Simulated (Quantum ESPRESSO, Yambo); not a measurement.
A series of runs on BN (Qingsongite).

Symmetry: F-43m, No. 216, cubic system. The conventional cell has a = 3.615 Å, b = 3.615 Å, c = 3.615 Å, α = 90.00°, β = 90.00°, γ = 90.00°. Nearest to B lie 4 N at 1.57 Å. Nearest to N lie 4 B at 1.57 Å. Farther neighbours and most contacts between anions are not listed.

```
B N
1.0
     0.00000    1.80750    1.80750
     1.80750    0.00000    1.80750
     1.80750    1.80750    0.00000
B N
1 1
Direct
  0.00000 0.00000 0.00000
  0.25000 0.25000 0.25000
```

The cell and positions come from the Crystallography Open Database and are kept as given unless a step says otherwise.

G0W0 on PBE (6×6×6 mesh, Godby-Needs plasmon pole) with the bands raised and the other setting held. Program: Yambo 5.3.0.

```csv
run,1000 / bands,G0W0 gap (eV)
"143 bands, screening to 210.9 eV",6.993,6.017
"103 bands, screening to 210.9 eV",9.709,6.002
"68 bands, screening to 210.9 eV",14.71,5.973
"21 bands, screening to 210.9 eV",47.62,5.870
"12 bands, screening to 210.9 eV",83.33,5.940
```

Fit the values against 1000 / bands by a straight line and predict the withheld run, 39 bands, screening to 210.9 eV (1000 / bands = 25.64). How good is the prediction?

Least squares: the means are x = 32.47 and y = 5.960 eV; Σ(x − x̄)(y − ȳ) = -5.026 and Σ(x − x̄)² = 4299, so the slope is -0.001169.

G0W0: 5.998 −0.00117 x eV, with an r.m.s. residual of 0.040 eV. It predicts 5.968 eV; the run gave 5.915 eV, a miss of −0.053 eV, 36 % of the range of the series. The form is too simple for this series: the cheapest rung is not yet where the law holds.

With all rows in place the slope between neighbours lies between -0.005768 and +0.001964, so the series is no line and its intercept is not to be trusted.

Bands and cutoff are coupled, so one setting never gives the basis limit.

Limits: not at the basis limit; coarse k mesh.

Wall times in the study that this comes from, which may hold more runs than are used here (PBE, BN, 2 atoms, cutoff 72 Ry), all on 8 MPI ranks of Arm Neoverse V1, shared host:

| program | run | k-mesh | bands | wall time |
| --- | --- | --- | --- | --- |
| Quantum ESPRESSO's pw.x | SCF | 10×10×10 | – | 1.7 s |
| Quantum ESPRESSO's pw.x | states at fixed density | 6×6×6 | 143 | 4.8 s |

Each time is that of one step. Some steps read the files of earlier runs, which need not all be listed here.

[Paths, hosts, dates, memory and timing lines, banners, echoed tables and standing remarks are left out of the program output.]

[Logs are printed without paths, hosts, clocks, repeated set-up lines and the standing remarks that a program may print on its own settings, such as how far it seeks lower states.]

[Runs of the session that timed out or met a known fault of the program may be left out.]

[Hosts, paths, dates, database ids (printed as entryN), source tags and the programs' standing remarks are cut or masked in the printed files.]

[This study's Quantum ESPRESSO runs used version 7.5.]
